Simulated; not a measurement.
# Charge state +1 of O_i (6-fold void) in SiO2 (P3_221), part 2 of 2

Aim: the structure, spin and electronic states of O_i (6-fold void) in SiO2 (P3_221) with charge +1. The model is a cell of 72 host atoms with 1 O put in.

Plane-wave PAW DFT, PBEsol; relaxation and single points of a defect supercell at fixed charge in a uniform background.

So far. Step 2 (Relaxing the atoms, PBEsol): Among the atoms that came to bonding distance: O17–O73 1.37 Å (from 2.19).

**3. Single point on the relaxed structure**

Level of this step: plane-wave PAW DFT, PBEsol; single point of a charged defect supercell on the structure relaxed with PBEsol; PAW set soft_1.

Defect states can disperse in a cell of this size, so the energy is taken again at a 2×2×2 shifted mesh, on the relaxed structure. This run also reports how far each state near the gap is spread, and the spin density at the nuclei.

The sampling is now a 2×2×2 shifted mesh.

qp1_M1.point/input.yaml reads:

```yaml
crystal:
  checkpoint: "../qp1_M1.relax.run"
  host: checkpoint
total_charge: 1
basis:
  ecutwfc: 420
  xc_grid: 2
hamiltonian:
  xc: pbesol
  pseudopotentials: { kind: paw, paw: { folder: soft_1 }, xc_functional: pbe }
kpoints:
  mp_grid: { grid: [2, 2, 2], shift: [0.5, 0.5, 0.5] }
magnetization:
  spin_polarized: true
  initial_magnetization: 1
  spin_locking: { lock_magnetization: hard }
scf:
  occupations: { method: fermi_dirac, width: 0.01 }
  max_iter: 100
output:
  forces: true
  eigenvalues: true
  charged_corrections:
    epsilon: [2.49, 2.49, 2.52]
    static_epsilon: [4.63, 4.63, 4.85]
    defect_position: [0.462931, 0.173328, 0.405135]
  eigenstates: { localisation: true }
  populations: true
  efg: {}
  band_densities: [{ bands: [v1, v1] }, { bands: [c1, c1] }]
  write_density: true
  write_potential: true
  volumetric_format: npy
checkpoint:
  read: "../qp1_M1.relax.run"
  write: "../qp1_M1.point.run"
  compress: false
  write_wavefunctions: false
  write_every: 100000
```

Started as:

```
> dft run input.yaml --threads 4 --pin off --max-ram 7536MiB --backend cpu --events-out ev --progress --plain --runs-dir out
```

Numbers of over 12 decimals in the logs are rounded to 6 here.

What it wrote:

```text
[...]
crystal.checkpoint: the structure is that of <dir>, a `relax` run, at its step 14: its result, under pbesol at a charge of 1 e; 73 atoms read, 0 with a starting moment; crystal.structure_sha256 for this input is
[...]
Crystal: 73 atoms, lattice volume = 923.038 Å³
Basis set: ecut = 420 eV, 18049 PW (Γ), exchange–correlation on 144×144×150 points (8 copies of the dense FFT grid, shifted against one another)
Bands: 268, of which v1, the nominal top of the filled ones, is band 195 counted from 1 (194 counted from 0)
Symmetry: 1 space group operations
[...]
k-points: 4 of 8 (time reversal used)
[...]
Stability of the state it starts from, as read at its close in the collinear treatment: not read negative (Ritz values of 1 − χ₀K, real part plus size of imaginary part, from 0.99 to 1.4, by its mixing steps under no symmetry); [...]
Starting moments: Σ|m| = 1 μB on 73 of 73 sites; this step starts from the density that it was given
[...]
iter 1 solved again at ethr=3.96e-7 eV; its pass at ethr=3.10e-3 eV (dr2=1.54e-3 eV) is discarded
[...]
SCF iter   6: F=-42477.744653 eV  HF=-42477.744653 eV  |F-HF|=3.43e-9  |Δ(HF+E_count)|=   1.49e-8  Δρ=8.31e-7 (↑6.33e-7 ↓8.31e-7)  dr2=1.36e-8  dr2_m=8.72e-10  M=1.000 μB ∫|m|=1.074 μB  ethr=2.21e-11  ⟨swp⟩=8.5  Hψ=12236  notcnv=0
SCF 1 converged in 6 iterations: F = -42477.744653 eV  dr2 = 1.36e-8
[...]
SCF converged after 6 iterations
[...]
Magnetization: 1.0000 μB (195.0000 up, 194.0000 down)
Absolute magnetization: 1.0747 μB (∫|ρ↑−ρ↓|, with the PAW one-centre terms)
[...]
Per-site moments (μB) at R_I (Å): [(1.9160770157675862e-6, 0.667662), (4.4369970712932116e-5, 0.667223), (-0.000288703, 0.664239), [... 70 left out ...]
Free energy (F): -42477.744653 eV
[...]
Internal energy: -42477.744653 eV  (E = F + TS)
E sigma→0 (E₀):  -42477.744653 eV
Fermi energy:    2.936950 (↑ 5.094507, ↓ 2.935551) eV
[...]
--- Forces (eV/Å), atoms counted from 1 ---
  atom   1  Si     0.00085834    -0.00174556     0.00521276
  atom   2  Si    -0.00099907    -0.00661989     0.00233448
  atom   3  Si    -0.01331203    -0.00810023    -0.00905620
  [... 3 atoms left out ...]
  atom   7  O      0.00200510     0.00289730     0.00167294
  [... 1 atom left out ...]
  atom   9  O      0.00857352     0.00310825     0.00621225
  [... 7 atoms left out ...]
  atom  17  O      0.00171874    -0.00076087    -0.01023032
  [... 5 atoms left out ...]
  atom  23  O      0.00523030    -0.00351483     0.00331774
  [... 13 atoms left out ...]
  atom  37  Si    -0.00047612     0.00492420    -0.00060287
  [... 2 atoms left out ...]
  atom  40  O     -0.01014864    -0.00451326     0.00027024
  [... 2 atoms left out ...]
  atom  43  O     -0.00415169    -0.00043376     0.00401460
  [... 7 atoms left out ...]
  atom  51  O     -0.00065380    -0.00308133    -0.00646617
  [... 21 atoms left out ...]
  atom  73  O      0.00106532     0.01331242    -0.00001331
  max |Σ_I F_I| component: 8.25e-5 eV/Å
--- PAW observables at the nuclei: V_zz in 10²¹ V/m², potentials from the cell's mean, atoms counted from 1 ---
  [... 4 lines on atoms farther from the defect left out ...]
  atom   3  Si V_zz =    +0.834431   η = 0.4111   by run symmetry: allowed
            electrostatic potential = -1354.597725 V   contact ρ = 12817.626167 e/Å³   contact ρ_s (e/Å³): all electrons -0.011919, valence -0.012363
  [... 6 lines on atoms farther from the defect left out ...]
  atom   7  O  V_zz =    +9.276495   η = 0.3419   by run symmetry: allowed
[...]
atom   9  O  V_zz =    +9.766286   η = 0.1740   by run symmetry: allowed
[...]
atom  17  O  V_zz =   +17.618409   η = 0.6068   by run symmetry: allowed
[...]
atom  23  O  V_zz =    +9.314189   η = 0.3124   by run symmetry: allowed
[...]
atom  37  Si V_zz =    +1.098584   η = 0.7443   by run symmetry: allowed
[...]
atom  40  O  V_zz =    +8.604330   η = 0.3904   by run symmetry: allowed
[...]
atom  43  O  V_zz =    +9.323496   η = 0.1938   by run symmetry: allowed
[...]
atom  51  O  V_zz =    +9.716496   η = 0.2953   by run symmetry: allowed
[...]
atom  73  O  V_zz =   -30.672862   η = 0.8519   by run symmetry: allowed
[...]
F Makov-Payne    = n/a  (the rows are of the electrons' constant alone; dft place-levels tells what screens the charge)
[...]
--- Band table (eV; the first three rows and the last of 8) ---
[...]
[... further k-points left out ...]
--- Löwdin populations: 73 sites ---
  site symbol       q [e]    m [muB]
     0     Si      2.2912    -0.0000
     1     Si      2.2908    -0.0001
     2     Si      2.2980    -0.0031
  [... 3 atoms left out ...]
     6      O      6.7143    -0.0009
  [... 1 atom left out ...]
     8      O      6.7280     0.0108
  [... 7 atoms left out ...]
    16      O      6.2187     0.1663
  [... 5 atoms left out ...]
    22      O      6.7283     0.0327
  [... 13 atoms left out ...]
    36     Si      2.2885    -0.0016
  [... 2 atoms left out ...]
    39      O      6.6894     0.1031
  [... 2 atoms left out ...]
    42      O      6.7333     0.0008
  [... 7 atoms left out ...]
    50      O      6.7176    -0.0001
  [... 21 atoms left out ...]
    72      O      6.1065     0.6554
  spilling = 0.013594 (of n_electrons = 389.000000)
--- Band densities, each state counted as filled ---
  window                                       electrons  max residual (eV)  cut levels
  bands: [v1, v1]                    1.000000 + 1.000000             1.7e-4           0
  bands: [c1, c1]                    1.000000 + 1.000000             4.1e-4           0
```

It took 3.4 min on 4 threads of Arm Neoverse V1, shared host; peak memory 4.8 GiB.

The column dr2 measures how far the density is from self-consistency, as an energy; F and HF (Harris–Foulkes) agree once it is small.

Under PBEsol at a 2×2×2 shifted mesh the largest force component on this structure is 0.01 eV/Å.

States next to the filling edge at the first k-point, on the run's own zero (eigenstates.tsv). The participation number counts the atoms that a state is spread over, of 73; bands count from 0.

```csv
spin,band,energy (eV),occupation,participation,largest share on,share
down,188,2.263,1.00,28.3,O73,0.10
down,189,2.287,1.00,30.9,O73,0.06
down,190,2.306,1.00,23.8,O60,0.09
down,191,2.353,1.00,33.5,O14,0.06
down,192,2.384,1.00,29.0,O59,0.08
down,193,2.400,1.00,14.2,O73,0.23
down,194,3.466,0.00,2.6,O73,0.59
down,195,8.197,0.00,3.9,O73,0.39
down,196,8.770,0.00,40.6,O17,0.07
down,197,9.339,0.00,36.0,Si46,0.07
down,198,9.543,0.00,53.9,O5,0.04
up,189,2.242,1.00,35.1,O73,0.06
up,190,2.281,1.00,32.9,O8,0.06
up,191,2.305,1.00,28.6,O24,0.07
up,192,2.348,1.00,33.3,O42,0.05
up,193,2.358,1.00,32.3,O69,0.06
up,194,2.395,1.00,31.1,O59,0.06
up,195,7.806,0.00,3.2,O73,0.43
up,196,8.735,0.00,39.1,O17,0.07
up,197,9.315,0.00,37.1,Si46,0.07
up,198,9.537,0.00,53.7,O5,0.04
up,199,9.752,0.00,54.4,O16,0.04
```

Under PBEsol at the first k-point of a 2×2×2 shifted mesh, the highest filled state is spin down, spread over 14 of 73 atoms, and the lowest empty one, 1.07 eV above it, is spin down, spread over 3 of 73 atoms.

Valence electrons by atom (Löwdin), nearest atoms first, with the excess over far atoms of the same element, which can also hold differences between inequivalent host sites (the log counts sites from 0):

```csv
atom,distance from the centre (Å),electrons,excess
O73,0.65,6.106,-0.630
O17,1.95,6.219,-0.518
O9,2.16,6.728,-0.008
O23,2.23,6.728,-0.008
Si3,2.25,2.298,0.008
O40,2.28,6.689,-0.047
O7,2.61,6.714,-0.022
O43,2.63,6.733,-0.003
```

The largest moments in the atoms' spheres: O73 0.43, O17 0.11, O40 0.08, O23 0.03, O18 0.01, O9 0.01 μB.

Contact couplings A = (2/3) μ0 ge μB gN μN ρs / (2S h), for each element's most abundant magnetic isotope:

```csv
atom,isotope,distance from the centre (Å),contact spin density (e/Å³),A (MHz)
O40,17O,2.28,0.255,-22.9
O73,17O,0.65,0.236,-21.2
O17,17O,1.95,0.150,-13.5
O23,17O,2.23,0.149,-13.4
Si57,29Si,3.15,-0.0281,3.7
Si11,29Si,2.85,-0.0266,3.5
O18,17O,3.67,0.0337,-3.0
Si37,29Si,2.68,-0.0225,3.0
O63,17O,4.45,0.0239,-2.1
Si3,29Si,2.25,-0.0119,1.6
```

Spin density in the bc plane at fractional x = 0.463, through the centre, with atoms of O and Si within 0.45 Å of it.

Values in units of 1e-1 e/Å³, 13 rows by 16 columns, each cell a mean:
```
0.0 0.0 0.0 0.0 0.0 0.0 0.0 0.0 0.0 0.0 0.0 0.0 0.0 0.0 0.0 0.0
0.0 0.0 0.0 0.0 0.0 0.0 0.0 0.0 0.0 0.0 0.0 0.0 0.0 0.0 0.0 0.0
0.0 0.0 0.0 0.0 0.0 0.0 0.0 0.0 0.0 0.0 0.0 0.0 0.0 0.0 0.0 0.0
0.0 0.0 0.0 0.0 0.0 0.0 0.0 0.0 0.0 0.0 0.0 0.0 0.0 0.0 0.0 0.0
0.0 0.0 0.0 0.0 0.0 0.0 0.0 0.0 0.0 0.0 0.0 0.0 0.0 0.0 0.0 0.0
0.0 0.0 0.0 0.0 0.5 1.1 0.1 0.0 0.0 0.0 0.0 0.0 0.0 0.0 0.0 0.0
0.0 0.1 1.3 3.5 1.0 0.3 0.0 0.0 0.0 0.0 0.0 0.0 0.0 0.0 0.0 0.0
0.0 0.1 1.4 4.3 3.4 0.2 0.0 0.0 0.0 0.0 0.0 0.0 0.0 0.0 0.0 0.0
0.0 0.0 0.0 0.0 0.0 0.0 0.0 0.0 0.0 0.0 0.0 0.0 0.0 0.0 0.0 0.0
0.0 0.0 0.0 0.0 0.0 0.0 0.0 0.0 0.0 0.0 0.0 0.0 0.0 0.0 0.0 0.0
0.0 0.0 0.0 0.0 0.0 0.0 0.0 0.0 0.0 0.0 0.0 0.0 0.0 0.0 0.0 0.0
0.0 0.0 0.0 0.0 0.0 0.0 0.0 0.0 0.0 0.0 0.0 0.0 0.0 0.0 0.0 0.0
0.0 0.0 0.0 0.0 0.0 0.0 0.0 0.0 0.0 0.0 0.0 0.0 0.0 0.0 0.0 0.0
```
Columns run along b (9.9 Å), rows up along c (10.9 Å). Atoms in or near the plane, at fractional coordinates: O at (0.30, 0.06), O at (0.26, 0.55), O at (0.80, 0.06), O at (0.80, 0.56), Si at (0.24, 0.16), Si at (0.23, 0.68), Si at (0.74, 0.17), Si at (0.74, 0.66), O at (0.23, 0.44).

Valence density in the bc plane at fractional x = 0.463, through the centre, with atoms of O and Si within 0.45 Å of it. It is the smooth field of the valence electrons, not physical close to the nuclei.

Ten steps, logarithmic in the rise over the least value, from '0' (0.0 e/Å³) to '9' (6.6 e/Å³), each cell a mean:
```
0000001233210000000012332100
0000000011000000000000110000
0000000000000000000000000000
0001000111100000000001111000
0122222233210000122122332100
1245443344310002344333332100
1345543333210012455433331000
0234433332100002344433331000
0122334443100001233334553200
0001235675310000112346886310
0000136897410000011247997410
0001356776310000000135775310
0002589863200000000012332100
0002589862100000000000010000
0001357641000000000000000000
0001122221100000000011221000
0012222222210001122122332100
0123433333210002344333432100
0134543333210012455433332100
0124443333100002344433321000
0012333454320001233335553100
0011234678631000112357886310
0001124689741000001247997410
0000013577531000000135775310
```
Columns run along b (9.9 Å), rows up along c (10.9 Å). Atoms in or near the plane, at fractional coordinates: O at (0.30, 0.06), O at (0.26, 0.55), O at (0.80, 0.06), O at (0.80, 0.56), Si at (0.24, 0.16), Si at (0.23, 0.68), Si at (0.74, 0.17), Si at (0.74, 0.66), O at (0.23, 0.44).

Electrostatic potential energy in the bc plane at fractional x = 0.463, through the centre, with atoms of O and Si within 0.45 Å of it. With pseudopotentials it is smooth inside the atoms' cores, unlike the true potential.

Values in eV, 13 rows by 16 columns, each cell a mean:
```
 11  10  10  10  10   9  10  10  11  10  10  10  10   9   9  10
 10  10   9   9  10  10  10  11  11  10  10  10  10  10  10  10
 10   8   6   5   6   8  10  11  10   9   8   7   8   9  10  10
  9   4 -13 -24  -9   5   9  10  10   7  -6 -19 -10   5  10  10
  9   4 -15 -27 -12   4   9  10  10   6 -15 -28 -22   0   9  10
 10   8   4  -5 -26 -10   8  10  10   9   4  -2 -20 -27   4  10
 10  10   2 -21 -24  -1   8  10  10  10   9   9   4   0   9  10
 11  10   0 -25 -13   7   9  10  10  10  10  10  10  10  10  10
 10  10   9   7   9  10  10  10  10  10   9   9  10  10  11  11
 10   9   4  -2   1   7  10  11  10   8   3  -2   2   7  10  11
 10   6 -14 -27 -23   2   9  11  10   5 -15 -29 -21   4  10  11
 10   7  -5 -19 -21 -13   7  11  10   7  -4 -18 -21 -13   8  11
 11  10   8   6 -10 -19   6  10  11  10   8   6 -14 -19   6  10
```
Columns run along b (9.9 Å; values clipped at the 3rd and 97th percentile), rows up along c (10.9 Å). Atoms in or near the plane, at fractional coordinates: O at (0.30, 0.06), O at (0.26, 0.55), O at (0.80, 0.06), O at (0.80, 0.56), Si at (0.24, 0.16), Si at (0.23, 0.68), Si at (0.74, 0.17), Si at (0.74, 0.66), O at (0.23, 0.44).

**4. Summary of results**

- charge: +1
- total moment: 1.00 μB, locked in the input
- energy gained in the first finished relaxation of this state as set up: 4.39 eV, from the start as set up
- largest displacement from the places given at the start: 0.64 Å
- neighbours of O73: O 1.37, O 2.32, Si 2.50, Si 2.61, O 2.62, O 2.62, O 2.63, Si 2.66 Å
- highest filled state at the first k-point: spin down, spread over 14 of 73 atoms
- lowest empty state at the first k-point: 1.07 eV above it, spin down, spread over 3 of 73 atoms
- largest moment in an atom's sphere: 0.43 μB on O73
- largest contact hyperfine coupling: -23 MHz (17O, O40)

What this shows: At charge +1 the cell relaxes by 4.39 eV from its start (a figure that depends in part on that start) in its first finished relaxation; after the last one (PBEsol) atoms stand up to 0.64 Å from the places given at the start; at the first k-point the highest filled state is spread over 14 of 73 atoms and the lowest empty one lies 1.07 eV above it. The energy fell by 4.394 eV from the randomly displaced start; against the sites as typed, O73 ends farthest off, by 0.64 Å, once the mean shift is taken out. O73 ends 0.65 Å from where it was put, so the defect's name tells the start alone. Keep in mind: PBEsol makes the gap too small and tends to spread out bound carriers.

[Logs are printed without paths, hosts, clocks, repeated set-up lines and the standing remarks that a program may print on its own settings, such as how far it seeks lower states.]

[Hosts, paths, dates, database ids (printed as entryN), source tags and the programs' standing remarks are cut or masked in the printed files.]

[A defect's name tells the site on which it was built; relaxed atoms can leave that site.]

[For some hosts the program warned that the k-mesh of the response run may be too coarse for force constants and the static dielectric constant; such warnings are not shown here.]
